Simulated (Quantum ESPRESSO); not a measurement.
# Magnetic state of CuH2O2 (Spertiniite) from several starts, part 2 of 2

Does CuH2O2 (Spertiniite) prefer parallel or opposed moments?

Quantum ESPRESSO 7.5; PBEsol; plane waves with GBRV 1.5 PBEsol potentials, no spin-orbit coupling.

So far, absolute magnetization (μB): step 2 (start 1: ferro ++) 1.61.

### Step 3. Run 2 (antiferro +−)

File pw.in:

```
&CONTROL
  calculation = 'scf'
  prefix = 'pwscf'
  outdir = './tmp'
  pseudo_dir = './pseudo'
  disk_io = 'nowf'
/
&SYSTEM
  ibrav = 0
  celldm(1) = 8
  nat = 10
  ntyp = 4
  ecutwfc = 40
  ecutrho = 280
  nbnd = 46
  occupations = 'smearing'
  smearing = 'fd'
  degauss = 0.00367493
  nspin = 2
  starting_magnetization(1) = 0.0526
  starting_magnetization(2) = -0.0526
  starting_magnetization(3) = 0
  starting_magnetization(4) = 0
/
&ELECTRONS
  conv_thr = 2d-08
  electron_maxstep = 150
  mixing_beta = 0.3
/
ATOMIC_SPECIES
Cu1    63.5460 cu_pbesol_v1.2.uspp.F.UPF
Cu2    63.5460 cu_pbesol_v1.2.uspp.F.UPF
H       1.0080 h_pbesol_v1.4.uspp.F.UPF
O      15.9990 o_pbesol_v1.2.uspp.F.UPF
CELL_PARAMETERS alat
   0.3480757413678   -1.2511168023850    0.0000000000000
   0.3480757413678    1.2511168023850    0.0000000000000
   0.0000000000000    0.0000000000000    1.2416445501854
ATOMIC_POSITIONS crystal
Cu1     0.8180000000    0.1820000000    0.2500000000
Cu2     0.1820000000    0.8180000000    0.7500000000
H       0.4942000000    0.5058000000    0.4118000000
H       0.5058000000    0.4942000000    0.9118000000
H       0.0999000000    0.9001000000    0.1914000000
H       0.9001000000    0.0999000000    0.6914000000
O       0.4417000000    0.5583000000    0.2534000000
O       0.5583000000    0.4417000000    0.7534000000
O       0.2006000000    0.7994000000    0.1967000000
O       0.7994000000    0.2006000000    0.6967000000
K_POINTS automatic
8 8 4 0 0 0
```

On the command line:

```sh
> OMP_NUM_THREADS=1 mpirun -n 4 pw.x -nk 4 -in pw.in > pw.out
```

The program printed:

```text
[banner, memory and clock lines left out]
Program PWSCF v.7.5 starts

     Message from routine setup:
     using ibrav=0 with symmetry is DISCOURAGED, use correct ibrav instead

     bravais-lattice index     =            0
     lattice parameter (alat)  =       8.0000  a.u.
     unit-cell volume          =     553.6928 (a.u.)^3
     number of atoms/cell      =           10
     number of atomic types    =            4
     number of electrons       =        66.00
     number of Kohn-Sham states=           46
     kinetic-energy cutoff     =      40.0000  Ry
     charge density cutoff     =     280.0000  Ry
     scf convergence threshold =      2.0E-08
     mixing beta               =       0.3000
     number of iterations used =            8  plain     mixing
     Exchange-correlation= SLA  PW   PSX  PSC
                           (   1   4  10   8   0   0   0)

     celldm(1)=   8.000000  celldm(2)=   0.000000  celldm(3)=   0.000000
     celldm(4)=   0.000000  celldm(5)=   0.000000  celldm(6)=   0.000000

     crystal axes: (cart. coord. in units of alat)
               a(1) = (   0.348076  -1.251117   0.000000 )
               a(2) = (   0.348076   1.251117   0.000000 )
               a(3) = (   0.000000   0.000000   1.241645 )

     reciprocal axes: (cart. coord. in units 2 pi/alat)
               b(1) = (  1.436469 -0.399643  0.000000 )
               b(2) = (  1.436469  0.399643 -0.000000 )
               b(3) = ( -0.000000  0.000000  0.805383 )

     PseudoPot. # 1 for Cu read from file:
     cu_pbesol_v1.2.uspp.F.UPF
     Pseudo is Ultrasoft + core correction, Zval = 19.0

     PseudoPot. # 2 for Cu read from file:
     cu_pbesol_v1.2.uspp.F.UPF
     Pseudo is Ultrasoft + core correction, Zval = 19.0

     PseudoPot. # 3 for H  read from file:
     h_pbesol_v1.4.uspp.F.UPF
     Pseudo is Ultrasoft, Zval =  1.0

     PseudoPot. # 4 for O  read from file:
     o_pbesol_v1.2.uspp.F.UPF
     Pseudo is Ultrasoft + core correction, Zval =  6.0

     atomic species   valence    mass     pseudopotential
     Cu1              19.00    63.54600     Cu( 1.00)
     Cu2              19.00    63.54600     Cu( 1.00)
     H                 1.00     1.00800     H ( 1.00)
     O                 6.00    15.99900     O ( 1.00)

     Starting magnetic structure
     atomic species   magnetization
     Cu1             0.053
     Cu2            -0.053
     H               0.000
     O               0.000

      2 Sym. Ops. (no inversion) found

   Cartesian axes

     site n.     atom                  positions (alat units)
         1        Cu1    tau(   1) = (   0.3480757  -0.7957103   0.3104111  )
         2        Cu2    tau(   2) = (   0.3480757   0.7957103   0.9312334  )
         3        H      tau(   3) = (   0.3480757   0.0145130   0.5113092  )
         4        H      tau(   4) = (   0.3480757  -0.0145130   1.1321315  )
         5        H      tau(   5) = (   0.3480757   1.0011437   0.2376508  )
         6        H      tau(   6) = (   0.3480757  -1.0011437   0.8584730  )
         7        O      tau(   7) = (   0.3480757   0.1458802   0.3146327  )
         8        O      tau(   8) = (   0.3480757  -0.1458802   0.9354550  )
         9        O      tau(   9) = (   0.3480757   0.7491687   0.2442315  )
        10        O      tau(  10) = (   0.3480757  -0.7491687   0.8650538  )

     number of k points=    78  Fermi-Dirac smearing, width (Ry)=  0.0037
                       cart. coord. in units 2pi/alat
        k(    1) = (   0.0000000   0.0000000   0.0000000), wk =   0.0039062
        k(    2) = (   0.0000000   0.0000000   0.2013459), wk =   0.0078125
        k(    3) = (   0.0000000   0.0000000  -0.4026917), wk =   0.0039062
        k(    4) = (   0.1795586   0.0499554   0.0000000), wk =   0.0156250
        k(    5) = (   0.1795586   0.0499554   0.2013459), wk =   0.0156250
        [... 73 further k-points ...]

     Dense  grid:    43839 G-vectors     FFT dimensions: (  60,  60,  54)

     Smooth grid:    18841 G-vectors     FFT dimensions: (  45,  45,  40)

     Check: negative core charge=   -0.000003
     Generating pointlists ...
     new r_m :   0.1899 (alat units)  1.5188 (a.u.) for type    1
     new r_m :   0.1899 (alat units)  1.5188 (a.u.) for type    2
     new r_m :   0.0976 (alat units)  0.7805 (a.u.) for type    3
     new r_m :   0.0976 (alat units)  0.7805 (a.u.) for type    4

     Initial potential from superposition of free atoms

     starting charge      63.9999, renormalised to      66.0000
     Starting wfcs are   46 randomized atomic wfcs

     Self-consistent Calculation

     iteration #  1     ecut=    40.00 Ry     beta= 0.30
     Davidson diagonalization with overlap
     ethr =  1.00E-02,  avg # of iterations =  4.9

     total energy              =    -940.18959500 Ry
     estimated scf accuracy    <       1.35517451 Ry

     total magnetization       =     0.00 Bohr mag/cell
     absolute magnetization    =     2.01 Bohr mag/cell

     iteration #  2     ecut=    40.00 Ry     beta= 0.30
     Davidson diagonalization with overlap
     ethr =  2.05E-03,  avg # of iterations =  2.0

     total energy              =    -940.43280367 Ry
     estimated scf accuracy    <       0.43139690 Ry

     total magnetization       =     0.00 Bohr mag/cell
     absolute magnetization    =     0.76 Bohr mag/cell

     [... further iterations left out ...]

     iteration # 15     ecut=    40.00 Ry     beta= 0.30
     Davidson diagonalization with overlap
     ethr =  1.56E-10,  avg # of iterations =  3.0

     total energy              =    -940.47976777 Ry
     estimated scf accuracy    <       0.00000002 Ry

     total magnetization       =    -0.00 Bohr mag/cell
     absolute magnetization    =     1.56 Bohr mag/cell

     iteration # 16     ecut=    40.00 Ry     beta= 0.30
     Davidson diagonalization with overlap
     ethr =  3.47E-11,  avg # of iterations =  1.9

     Magnetic moment per site  (integrated on atomic sphere of radius R)
     atom   1 (R=0.190)  charge= 16.4087  magn=  0.4880
     atom   2 (R=0.190)  charge= 16.4086  magn= -0.4880
     atom   3 (R=0.098)  charge=  0.3913  magn= -0.0002
     atom   4 (R=0.098)  charge=  0.3913  magn=  0.0002
     atom   5 (R=0.098)  charge=  0.3395  magn=  0.0033
     atom   6 (R=0.098)  charge=  0.3395  magn= -0.0033
     atom   7 (R=0.098)  charge=  2.0602  magn=  0.0541
     atom   8 (R=0.098)  charge=  2.0602  magn= -0.0541
     atom   9 (R=0.098)  charge=  2.0485  magn=  0.0516
     atom  10 (R=0.098)  charge=  2.0485  magn= -0.0516

     End of self-consistent calculation

     Number of k-points >= 100: set verbosity='high' to print the bands.

     the Fermi energy is     6.4251 ev

!    total energy              =    -940.47976778 Ry
     estimated scf accuracy    <          8.7E-09 Ry
     smearing contrib. (-TS)   =      -0.00182447 Ry
     internal energy E=F+TS    =    -940.47794332 Ry

     The total energy is F=E-TS. E is the sum of the following terms:
     one-electron contribution =    -838.03633496 Ry
     hartree contribution      =     446.02915443 Ry
     xc contribution           =    -108.09972823 Ry
     ewald contribution        =    -440.37103455 Ry

     total magnetization       =    -0.00 Bohr mag/cell
     absolute magnetization    =     1.56 Bohr mag/cell

     convergence has been achieved in  16 iterations
```

Elapsed: 2.3 min, on 4 MPI ranks of Arm Neoverse V2, shared host; peak memory 0.77 GiB; 9 min of CPU time.

Spin moment in the atom's sphere by atom:

| atom | spin moment in the atom's sphere (μB) |
| --- | --- |
| Cu1 | 0.488 |
| Cu2 | -0.488 |
| H3 | 0.000 |
| H4 | 0.000 |
| H5 | 0.003 |
| H6 | -0.003 |
| O7 | 0.054 |
| O8 | -0.054 |
| O9 | 0.052 |
| O10 | -0.052 |

Read from the output:

- smearing term TS: 0.02482 eV
- magnetization: 0 μB
- absolute magnetization: 1.561 μB
- final state: antiferromagnetic

Spin density in the bc plane of the conventional cell at fractional x = 0.000, with atoms of Cu and H and O within 0.2 Å of it.

Ten even steps from '_' (-1.6 e/Å³) to '@' (1.6 e/Å³), each cell a mean:
```
============================================================
==================================================++========
================================================--==========
================================================__::========
==============================================++++++========
============================================================
============================================================
============================================================
==================================++++======================
========++**++================++++++++++====++++++==========
========++@@##==============++++++++++++====++++++++========
==============================++++++++======++++++++++++====
============================================================
============================================================
```
Columns run along b (10.6 Å), rows up along c (5.3 Å), edges of the conventional cell, whose origin can differ from the input's. Atoms in or near the plane, at fractional coordinates: Cu at (0.18, 0.25), Cu at (0.82, 0.75), H at (0.51, 0.41), H at (0.49, 0.91), H at (0.90, 0.19), H at (0.10, 0.69), O at (0.56, 0.25), O at (0.44, 0.75), O at (0.80, 0.20), O at (0.20, 0.70).

Valence density in the bc plane of the conventional cell at fractional x = 0.000, with atoms of Cu and H and O within 0.2 Å of it. It is the smooth field of the valence electrons, not physical close to the nuclei.

Values in e/Å³, 8 rows by 16 columns, each cell a mean:
```
 0  0  0  0  0  0  0  1  1  0  0  0  0  1  0  0
 0  0  1  3  1  0  3  5  1  0  0  0 11 28  1  0
 0  1  3  6  1  0  2  3  0  0  0  0  6 16  1  0
 0  0  1  1  0  0  0  0  0  0  0  0  0  0  0  0
 0  0  1  1  0  0  0  0  1  1  0  0  0  0  0  0
 0  0 18 21  0  0  0  0  4  4  0  0  2  2  0  0
 0  0 10 12  0  0  0  0  3  3  0  0  5  4  1  0
 0  0  0  0  0  0  0  0  0  0  0  0  1  1  0  0
```
Columns run along b (10.6 Å), rows up along c (5.3 Å), edges of the conventional cell, whose origin can differ from the input's. Atoms in or near the plane, at fractional coordinates: Cu at (0.18, 0.25), Cu at (0.82, 0.75), H at (0.51, 0.41), H at (0.49, 0.91), H at (0.90, 0.19), H at (0.10, 0.69), O at (0.56, 0.25), O at (0.44, 0.75), O at (0.80, 0.20), O at (0.20, 0.70).

### Step 4. Energies of the orders

An order is kept where moments of 0.15 μB or more survive with the typed signs; meshes match where a doubled cell samples the same k points as the first cell.

Orders:

| start | final state | typed order kept | energy over the lowest (meV a seeded atom) | largest site moment (μB) | net moment (μB a cell of the first run) | mesh matched | CPU time (s) |
| --- | --- | --- | --- | --- | --- | --- | --- |
| ferro ++ | ferromagnetic | yes | 0 | 0.5052 | 1.502 | yes | 418.2 |
| antiferro +- | antiferromagnetic | yes | 3.784 | 0.488 | 0 | yes | 541.1 |

### Step 5. Results

```
lowest state found      : ferromagnetic (from ferro ++)
largest site moment     : 0.505 μB
next state with moments : antiferromagnetic, 3.78 meV a seeded atom higher
```

Only these 2 starts were compared; other wavevectors, canted and longer-period orders were not. No Hubbard term acts here. In such compounds local and semilocal functionals without one often delocalise the d electrons, and can shrink or lose moments and miss the size, sign and order of the couplings. The smearing term is large for its width, so states at the Fermi level are partly filled: at this level the cell is a metal or has a gap of a few widths at most.

[Logs and program files are shortened in this print: banners, set-up blocks, solver, clock and traceback lines can be left out without a mark of their own.]

[Logs are printed without paths, hosts, clocks, repeated set-up lines and the standing remarks that a program may print on its own settings, such as how far it seeks lower states.]

[Hosts, paths, dates, database ids (printed as entryN), source tags and the programs' standing remarks are cut or masked in the printed files.]

[Where a cell is said to come from a database of computed structures, the database is the Materials Project.]
